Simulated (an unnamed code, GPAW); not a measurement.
# SnS2 (model structure) sheet: optical absorption

Aim: how much light one layer of SnS2 (model structure) absorbs, and at which energies. The structure is a model built here, which may or may not match a known phase. The cell is first relaxed with the unnamed code.

Calculated with GPAW 26.7.0; DFT, PBE, plane-wave PAW (GPAW data sets), scalar-relativistic, RPA, optical limit.

## 1. Set-up

The cell holds 3 atoms: 1 Sn and 2 S. Cell: a = 3.238 Å, b = 3.238 Å, c = 29.204 Å, α = 90.0°, β = 90.0°, γ = 120.0°. All Ti replaced by Sn in a single layer of TiS2. Vacuum lies along c. The height across the vacuum is the one that the program set for its solve, not the one typed.

## 2. Relaxation

Spectra hang on bond lengths, so the cell is first brought to its minimum.

This step: DFT, PBE, plane-wave PAW, default files, scalar-relativistic, relaxation (unnamed code).

Contents of input.yaml:

```yaml
crystal:
  lattice:
    - [3.2377113504, 2.9e-09, 0.0]
    - [-1.6188556777, 2.8039402782, 0.0]
    - [0.0, 0.0, 18.8475]
  atoms:
    - { symbol: Sn, position: [0.0, 0.0, 0.5] }
    - { symbol: S, position: [0.3333333333, 0.6666666667, 0.42831817] }
    - { symbol: S, position: [0.6666666667, 0.3333333333, 0.57168183] }
  periodic: [true, true, false]
kpoints:
  mp_grid: { grid: [8, 8, 1] }
scf:
  occupations: { method: fermi_dirac, width: 0.05 }
hamiltonian:
  xc: pbe
output:
  forces: true
  stress: true
relax:
  f_tol: 0.02
  max_steps: 50
  cell: {}
```

The run is started by

```
dft run input.yaml --threads 1 --pin off --max-ram 4096MiB --backend cpu --events-out ev --progress --plain --runs-dir out
```

Numbers of over 12 decimals in the logs are rounded to 6 here.

The program printed:

```text
Warning: crystal.periodic: the lattice vector that does not repeat stood 0.000° off the slab's normal, 18.848 Å along it as the deck builds it. The run solves the slab on a vector along the normal, 29.204 Å long, with every atom where it was (on the deck's vector they left 16.15 Å outside them, and the widest stretch free of ions among them is 1.35 Å). A fractional position that the run reports is one of the run's ce [...]
crystal.periodic: the lattice vector that does not repeat stood 0.000° off the slab's normal, 18.848 Å along it as the deck builds it. The run solves the slab on a vector along the normal, 29.204 Å long, with every atom where it was (on the deck's vector they left 16.15 Å outside them, and the widest stretch free of ions among them is 1.35 Å). A fractional position that the run reports is one of the run's cell, which [...]
Engine: dft, aarch64-unknown-linux-gnu
Pseudopotentials: kind: paw
Pseudopotential: Sn, paw, valence charge 14, recommended cutoff 420 eV (normal), Sn.paw
Pseudopotential: S, paw, valence charge 6, recommended cutoff 420 eV (normal), S.paw
Functional definition: PBE
  parameter kappa = 0.804
  parameter beta = 0.066725
  exchange = pbe_x(kappa = kappa, mu = beta*pi^2/3)
  correlation = pbe_c(beta = beta)
Crystal: 3 atoms, lattice volume = 265.125 Å³
Basis set: ecut = 420 eV, 5293 PW (Γ), exchange–correlation on 48×48×400 points (8 copies of the dense FFT grid, shifted against one another)
Bands: 17, of which v1, the nominal top of the filled ones, is band 13 counted from 1 (12 counted from 0)
Symmetry: 12 space group operations
Space group: P-3m1 (ITA 164), of the structure as read, at distance tolerance 6.4e-5 Å
k-points: 10 of 64
Non-local potential: Sn, projectors of the file, l = 0: 2, l = 1: 2, l = 2: 2, l = 3: 2
Non-local potential: S, projectors of the file, l = 0: 2, l = 1: 2, l = 2: 2
PAW form: soft (Blöchl's): semilocal exchange-correlation on the pseudo side does not see the compensation charge
PAW one-centre angular grid: Sn, 590 points (default); XC on 64 Gauss nodes
PAW one-centre angular grid: S, 110 points (default); XC on 64 Gauss nodes
Initial density: superposition of atomic densities (neutral atoms: chi_scale 0, normalization atom), corrected by the library's trained network
Initial wavefunctions: pseudopotential atomic-orbital guess
Functional: x = pbe(κ = 0.804, μ = 0.219515), c = pbe(β = 0.066725)
SCF iter   1: F=—  HF=-7826.577928 eV  |F-HF|=—  |Δ(HF+E_count)|=         —  Δρ=1.12e-3  dr2=3.38e-3  ethr=1.77e-3  ⟨swp⟩=17.9  Hψ=1999  notcnv=0
preconditioner: auto → none  [insulator: Δε(μ)=2.000 eV  Ē_g=17.452 eV  σ=0.050 eV  W_gap=1.00  n_scr=16 (ndim 8)  ℏωp=11.6 eV  f_vac=0.774  D(μ)=0.00/eV (n_scr^D=0)  ε∞_Penn≈1.4]
SCF iter   2: F=—  HF=-7826.575831 eV  |F-HF|=—  |Δ(HF+E_count)|=   2.10e-3  Δρ=5.45e-4  dr2=6.87e-4  ethr=1.30e-5  ⟨swp⟩=3.7  Hψ=628  notcnv=0
SCF iter   3: F=—  HF=-7826.576467 eV  |F-HF|=—  |Δ(HF+E_count)|=   6.36e-4  Δρ=2.10e-4  dr2=1.39e-4  ethr=2.64e-6  ⟨swp⟩=3.4  Hψ=416  notcnv=0
SCF iter   4: F=—  HF=-7826.577007 eV  |F-HF|=—  |Δ(HF+E_count)|=   5.40e-4  Δρ=9.46e-5  dr2=6.84e-5  ethr=5.35e-7  ⟨swp⟩=4.2  Hψ=446  notcnv=0
SCF iter   5: F=—  HF=-7826.576956 eV  |F-HF|=—  |Δ(HF+E_count)|=   5.17e-5  Δρ=3.86e-5  dr2=3.20e-6  ethr=2.63e-7  ⟨swp⟩=3.8  Hψ=333  notcnv=0
SCF iter   6: F=—  HF=-7826.576967 eV  |F-HF|=—  |Δ(HF+E_count)|=   1.17e-5  Δρ=1.25e-5  dr2=3.85e-7  ethr=1.23e-8  ⟨swp⟩=3.3  Hψ=425  notcnv=0
SCF iter   7: F=-7826.576967 eV  HF=-7826.576967 eV  |F-HF|=4.85e-9  |Δ(HF+E_count)|=   2.08e-8  Δρ=1.90e-6  dr2=1.18e-8  ethr=3.85e-10  ⟨swp⟩=8.0  Hψ=975  notcnv=0
SCF 1 converged in 7 iterations: F = -7826.576967 eV  dr2 = 1.18e-8
  greatest PAW one-centre occupation: 0.994 electrons in one spin orbital (limit 2), on the Sn atom at site 0 (counted from 0), in its partial waves of l = 2
relax step   1: F+E_penalty+E_count = -7826.57696735 eV  Δ(F+E_penalty+E_count) = +0.000e0 eV  max|allowed force component| = 5.724e0 eV/Å  Δτ_max = 0.0000 Å  P = +35.150 N/m  Ω = 265.125 Å³  fix = [c, alpha, beta]  reactions: c +0.000 N/m  (7 SCF iters, dr2 threshold 1.00e-7 eV, accepted)
Crystal: 3 atoms, lattice volume = 279.773 Å³
Basis set: ecut = 420 eV, 5533 PW (Γ), exchange–correlation on 48×48×400 points (8 copies of the dense FFT grid, shifted against one another)
Initial density: handed on by an earlier stage of this run
Initial wavefunctions: those handed on with the density
iter 1 solved again at ethr=8.57e-4 eV; its pass at ethr=3.10e-3 eV (dr2=2.23e-1 eV) is discarded
SCF iter   1: F=—  HF=-7828.623209 eV  |F-HF|=—  |Δ(HF+E_count)|=         —  Δρ=6.71e-3  dr2=2.23e-1  ethr=8.57e-4  ⟨swp⟩=1.7  Hψ=1710  notcnv=0
preconditioner: auto → none  [insulator: Δε(μ)=1.292 eV  Ē_g=16.456 eV  σ=0.050 eV  W_gap=1.00  n_scr=16 (ndim 8)  ℏωp=11.3 eV  f_vac=0.761  D(μ)=0.00/eV (n_scr^D=0)  ε∞_Penn≈1.5]
SCF iter   2: F=—  HF=-7828.589451 eV  |F-HF|=—  |Δ(HF+E_count)|=   3.38e-2  Δρ=3.26e-3  dr2=1.13e-1  ethr=8.57e-4  ⟨swp⟩=4.9  Hψ=415  notcnv=0
SCF iter   3: F=—  HF=-7828.565381 eV  |F-HF|=—  |Δ(HF+E_count)|=   2.41e-2  Δρ=1.86e-3  dr2=1.06e-2  ethr=4.35e-4  ⟨swp⟩=3.7  Hψ=368  notcnv=0
SCF iter   4: F=—  HF=-7828.564019 eV  |F-HF|=—  |Δ(HF+E_count)|=   1.36e-3  Δρ=6.80e-4  dr2=8.37e-4  ethr=4.09e-5  ⟨swp⟩=2.9  Hψ=328  notcnv=0
SCF iter   5: F=—  HF=-7828.564121 eV  |F-HF|=—  |Δ(HF+E_count)|=   1.02e-4  Δρ=1.11e-4  dr2=1.72e-5  ethr=3.22e-6  ⟨swp⟩=3.1  Hψ=336  notcnv=0
SCF iter   6: F=—  HF=-7828.564091 eV  |F-HF|=—  |Δ(HF+E_count)|=   3.04e-5  Δρ=2.29e-5  dr2=1.62e-6  ethr=6.62e-8  ⟨swp⟩=3.5  Hψ=423  notcnv=0
SCF iter   7: F=-7828.564090 eV  HF=-7828.564090 eV  |F-HF|=1.08e-8  |Δ(HF+E_count)|=   4.06e-7  Δρ=3.34e-6  dr2=1.52e-8  ethr=1.15e-9  ⟨swp⟩=8.2  Hψ=939  notcnv=0
SCF 2 converged in 7 iterations: F = -7828.564090 eV  dr2 = 1.52e-8
relax step   2: F+E_penalty+E_count = -7828.56409024 eV  Δ(F+E_penalty+E_count) = -1.987e0 eV  max|allowed force component| = 8.941e-1 eV/Å  Δτ_max = 0.1957 Å  P = +16.341 N/m  Ω = 279.773 Å³  energy of the carried Pulay correction = -2.483e-3 eV  fix = [c, alpha, beta]  reactions: c +0.000 N/m  (7 SCF iters, dr2 threshold 3.00e-7 eV, accepted)
Crystal: 3 atoms, lattice volume = 307.246 Å³
Basis set: ecut = 420 eV, 5983 PW (Γ), exchange–correlation on 48×48×400 points (8 copies of the dense FFT grid, shifted against one another)
iter 1 solved again at ethr=1.45e-4 eV; its pass at ethr=3.10e-3 eV (dr2=3.76e-2 eV) is discarded
SCF iter   1: F=—  HF=-7829.208282 eV  |F-HF|=—  |Δ(HF+E_count)|=         —  Δρ=3.02e-3  dr2=3.86e-2  ethr=1.45e-4  ⟨swp⟩=2.9  Hψ=1714  notcnv=0
preconditioner: auto → none  [insulator: Δε(μ)=1.467 eV  Ē_g=16.282 eV  σ=0.050 eV  W_gap=1.00  n_scr=16 (ndim 8)  ℏωp=10.8 eV  f_vac=0.767  D(μ)=0.00/eV (n_scr^D=0)  ε∞_Penn≈1.4]
SCF iter   2: F=—  HF=-7829.195023 eV  |F-HF|=—  |Δ(HF+E_count)|=   1.33e-2  Δρ=1.07e-3  dr2=4.53e-3  ethr=1.45e-4  ⟨swp⟩=2.4  Hψ=275  notcnv=0
SCF iter   3: F=—  HF=-7829.195004 eV  |F-HF|=—  |Δ(HF+E_count)|=   1.91e-5  Δρ=4.99e-4  dr2=2.78e-3  ethr=1.74e-5  ⟨swp⟩=3.5  Hψ=367  notcnv=0
SCF iter   4: F=—  HF=-7829.194398 eV  |F-HF|=—  |Δ(HF+E_count)|=   6.07e-4  Δρ=2.12e-4  dr2=1.14e-4  ethr=1.07e-5  ⟨swp⟩=2.6  Hψ=237  notcnv=0
SCF iter   5: F=—  HF=-7829.194339 eV  |F-HF|=—  |Δ(HF+E_count)|=   5.89e-5  Δρ=6.55e-5  dr2=7.62e-6  ethr=4.38e-7  ⟨swp⟩=3.5  Hψ=347  notcnv=0
SCF iter   6: F=-7829.194345 eV  HF=-7829.194344 eV  |F-HF|=1.09e-7  |Δ(HF+E_count)|=   5.51e-6  Δρ=1.06e-5  dr2=2.39e-7  ethr=1.15e-9  ⟨swp⟩=6.1  Hψ=1088  notcnv=0
SCF 3 converged in 6 iterations: F = -7829.194345 eV  dr2 = 2.39e-7
  greatest PAW one-centre occupation: 0.993 electrons in one spin orbital (limit 2), on the Sn atom at site 0 (counted from 0), in its partial waves of l = 2
relax step   3: F+E_penalty+E_count = -7829.19434452 eV  Δ(F+E_penalty+E_count) = -6.303e-1 eV  max|allowed force component| = 5.770e-1 eV/Å  Δτ_max = 0.0388 Å  P = +7.805 N/m  Ω = 307.246 Å³  energy of the carried Pulay correction = -6.798e-3 eV  fix = [c, alpha, beta]  reactions: c +0.000 N/m  (6 SCF iters, dr2 threshold 3.00e-7 eV, accepted)
[...]
relax step   4: F+E_penalty+E_count = -7829.44389236 eV  Δ(F+E_penalty+E_count) = -2.495e-1 eV  max|allowed force component| = 1.541e-1 eV/Å  Δτ_max = 0.0199 Å  P = +1.925 N/m  Ω = 334.052 Å³  energy of the carried Pulay correction = -1.063e-2 eV  fix = [c, alpha, beta]  reactions: c +0.000 N/m  (7 SCF iters, dr2 threshold 3.00e-7 eV, accepted)
[...]
relax step   5: F+E_penalty+E_count = -7829.46390828 eV  Δ(F+E_penalty+E_count) = -2.002e-2 eV  max|allowed force component| = 2.948e-2 eV/Å  Δτ_max = 0.0063 Å  P = +0.328 N/m  Ω = 343.522 Å³  energy of the carried Pulay correction = -1.191e-2 eV  fix = [c, alpha, beta]  reactions: c +0.000 N/m  (6 SCF iters, dr2 threshold 3.00e-7 eV, accepted)
[...]
relax step   6: F+E_penalty+E_count = -7829.46433184 eV  Δ(F+E_penalty+E_count) = -4.236e-4 eV  max|allowed force component| = 6.541e-3 eV/Å  Δτ_max = 0.0002 Å  P = -0.000 N/m  Ω = 345.500 Å³  energy of the carried Pulay correction = -1.217e-2 eV  fix = [c, alpha, beta]  reactions: c -0.000 N/m  (5 SCF iters, dr2 threshold 1.66e-7 eV, accepted)
[...]
relax step   7: F+E_penalty+E_count = -7829.47724896 eV  Δ(F+E_penalty+E_count) = -1.292e-2 eV  max|allowed force component| = 1.422e-2 eV/Å  Δτ_max = 0.0000 Å  P = +0.102 N/m  Ω = 345.500 Å³  fix = [c, alpha, beta]  reactions: c +0.000 N/m  stress off target by 1.02e-1 N/m on what of the cell is left free  SCF on the basis re-selected at this cell (its energy is not comparable with the rows above)  (7 SCF iters)
[...]
relax step   8: F+E_penalty+E_count = -7829.47735826 eV  Δ(F+E_penalty+E_count) = -1.093e-4 eV  max|allowed force component| = 7.062e-4 eV/Å  Δτ_max = 0.0029 Å  P = +0.015 N/m  Ω = 346.381 Å³  energy of the carried Pulay correction = -4.422e-5 eV  fix = [c, alpha, beta]  reactions: c +0.000 N/m  (5 SCF iters, dr2 threshold 1.62e-8 eV, accepted)
iter 1 solved again at ethr=9.17e-7 eV; its pass at ethr=3.10e-3 eV (dr2=2.38e-4 eV) is discarded
SCF iter   1: F=—  HF=-7829.477460 eV  |F-HF|=—  |Δ(HF+E_count)|=         —  Δρ=2.78e-6  dr2=1.93e-8  ethr=9.17e-7  ⟨swp⟩=4.3  Hψ=2303  notcnv=0
eigensolver tolerance schedule: the retry pair's looser diagonalisation over-reported the residual by 12369.27 of it (diagonalisation noise at an unbounded share of the residual, at the tolerance the schedule requests for it); recorded, not acted on — ethr = c·dr2/N_el stays at c = 1.0e-1
preconditioner: auto → none  [insulator: Δε(μ)=1.573 eV  Ē_g=15.888 eV  σ=0.050 eV  W_gap=1.00  n_scr=16 (ndim 8)  ℏωp=10.2 eV  f_vac=0.767  D(μ)=0.00/eV (n_scr^D=0)  ε∞_Penn≈1.4]
SCF iter   2: F=—  HF=-7829.477404 eV  |F-HF|=—  |Δ(HF+E_count)|=   5.70e-5  Δρ=1.57e-6  dr2=1.03e-8  ethr=7.41e-11  ⟨swp⟩=5.6  Hψ=652  notcnv=0
SCF iter   3: F=—  HF=-7829.477404 eV  |F-HF|=—  |Δ(HF+E_count)|=   1.26e-7  Δρ=9.19e-7  dr2=1.18e-9  ethr=3.95e-11  ⟨swp⟩=2.5  Hψ=244  notcnv=0
SCF iter   4: F=—  HF=-7829.477404 eV  |F-HF|=—  |Δ(HF+E_count)|=   1.66e-7  Δρ=4.15e-7  dr2=3.10e-10  ethr=4.55e-12  ⟨swp⟩=2.7  Hψ=321  notcnv=0
SCF iter   5: F=—  HF=-7829.477404 eV  |F-HF|=—  |Δ(HF+E_count)|=   9.61e-8  Δρ=6.84e-8  dr2=2.25e-11  ethr=1.19e-12  ⟨swp⟩=3.4  Hψ=307  notcnv=0
SCF iter   6: F=-7829.477404 eV  HF=-7829.477404 eV  |F-HF|=4.00e-11  |Δ(HF+E_count)|=   4.41e-9  Δρ=2.90e-8  dr2=2.15e-12  ethr=1.00e-12  ⟨swp⟩=8.2  Hψ=969  notcnv=0
SCF 9 converged in 6 iterations: F = -7829.477404 eV  dr2 = 2.15e-12
relax step   9: F+E_penalty+E_count = -7829.47740390 eV  Δ(F+E_penalty+E_count) = -4.564e-5 eV  max|allowed force component| = 7.338e-4 eV/Å  Δτ_max = 0.0000 Å  P = +0.015 N/m  Ω = 346.381 Å³  fix = [c, alpha, beta]  reactions: c +0.000 N/m  stress off target by 1.49e-2 N/m on what of the cell is left free  SCF on the basis re-selected at this cell (its energy is not comparable with the rows above)  (6 SCF iters)
basis re-selected at this cell: Δ(F+E_penalty+E_count) = -4.564e-5 eV, ΔP = +0.000 N/m vs the last step (what re-selecting the basis moved, of the pressure what is left beyond the Pulay correction that the steps carried, after the strain that the cell walked since its last selection, with what the two solves' SCF thresholds leave and, on support functions, any second-order correction that the steps lacked; it is no m [...]
SCF converged after 6 iterations
Free energy (F): -7829.477404 eV
Harris-Foulkes:  -7829.477404 eV  (|F-HF|=4.00e-11)
Internal energy: -7829.477404 eV  (E = F + TS)
E sigma→0 (E₀):  -7829.477404 eV
Entropy (-TS):   -0.000000 eV (-0.000 meV/atom)
Fermi energy:    -6.016009 eV
--- Per-component energies (eV) ---
  E_band       = -458.810636
  E_kinetic    = 399.099670
  E_local      = -32079.925900  (includes V_loc(G=0)·N_el)
  E_nonlocal   = 26.841496
  E_hartree    = 15918.896542
  E_xc         = -574.024604
  E_vxc        = -267.796701  (∫ρ·V_xc dr)
  E_paw        = -5343.135414  (= ΣΔE_a)
  E_vpaw       = -374.822270  (= ΣTr[D̂ρ^β])
  E_aug_tail   = 0.000003  (compensation charges beyond the density's cutoff)
  E_ewald      = 13822.770802
  E_smearing   = -0.000000  (= −TS)
  E_closure    = -0.000000  (closes the sum)
  Σ components = -7829.477404   (vs F -7829.477404, Δ=0.00e0)
--- Forces (eV/Å), atoms counted from 1 ---
  atom   1  Sn    -0.00000000     0.00000000     0.00000000
  atom   2  S      0.00000000     0.00000000     0.00073382
  atom   3  S     -0.00000000    -0.00000000    -0.00073382
  max |Σ_I F_I| component: 7.30e-31 eV/Å
--- 2D stress c σ (N/m, compression-positive) ---
        0.014863      -0.000000      -0.000000
       -0.000000       0.014863       0.000000
       -0.000000       0.000000       0.000000
  P = ½ c Tr σ = 0.0149 N/m
--- Relaxed structure (7 steps of the walk, 7 accepted, 2 SCFs on fresh bases) ---
  F+E_penalty+E_count = -7829.47740390 eV   max|allowed force component| = 7.338e-4 eV/Å   (the final SCF, on the basis selected at the relaxed cell)
  cell:  # Å, volume = 346.3809 Å³
    - [3.700750, 3.307169508867797e-9, 0]
    - [-1.850375, 3.204944, 0]
    - [0, 0, 29.204093]
  atoms:
    - { symbol: Sn, position: [0, 0, 0.322686] }
    - { symbol: S, position: [0.333333, 0.666667, 0.272055] }
    - { symbol: S, position: [0.666667, 0.333333, 0.373317] }
```

Run time: 30 s. Hardware: 1 thread of Arm Neoverse V1, shared host; peak memory 0.47 GiB.

With the open boundary the program solves in a cell lengthened to 29.2 Å along the normal; volumes below are of that cell.

Step by step:

| step | energy less that of the first step (eV) | largest force component (eV/Å) | volume (Å³) |
| --- | --- | --- | --- |
| 1 | 0.0000 | 5.7239 | 265.12 |
| 2 | -1.9871 | 0.8941 | 279.77 |
| 3 | -2.6174 | 0.5770 | 307.25 |
| 4 | -2.8669 | 0.1541 | 334.05 |
| 5 | -2.8869 | 0.0295 | 343.52 |
| 6 | -2.8874 | 0.0065 | 345.50 |
| 7* | -2.9003 | 0.0142 | 345.50 |
| 8 | -2.9004 | 0.0007 | 346.38 |
| 9* | -2.9004 | 0.0007 | 346.38 |

Relaxation steps marked * repeat the geometry before them on a plane-wave basis chosen anew for their cell, so energy and pressure can jump there.

Forces are held to the 12 operations that the run works with; a distortion that breaks them can't arise in this run.

| cell as run | before | after | change |
| --- | --- | --- | --- |
| a (Å) | 3.238 | 3.701 | +14.3 % |
| b (Å) | 3.238 | 3.701 | +14.3 % |

The atoms that moved most (Å, along periodic axes as changes of fractional coordinates times the final cell, across vacuum about the mean position):

| atom | dx | dy | dz | length |
| --- | --- | --- | --- | --- |
| S2 | 0.000 | 0.000 | -0.128 | 0.128 |
| S3 | 0.000 | 0.000 | 0.128 | 0.128 |

Final coordinates:

```
Sn S
1.0
     3.70075    0.00000    0.00000
    -1.85038    3.20494    0.00000
     0.00000    0.00000   29.20409
Sn S
1 2
Direct
  0.00000 0.00000 0.32269
  0.33333 0.66667 0.27206
  0.66667 0.33333 0.37332
```

The relaxation ends with a largest force component of 7.3e-4 eV/Å.

(Part 1 of 2 ends here.)

[Machine, clock and banner lines and Python warnings are left out of the logs.]

[Logs are printed without paths, hosts, clocks, repeated set-up lines and the standing remarks that a program may print on its own settings, such as how far it seeks lower states.]

[Hosts, paths, dates, database ids (printed as entryN), source tags and the programs' standing remarks are cut or masked in the printed files.]
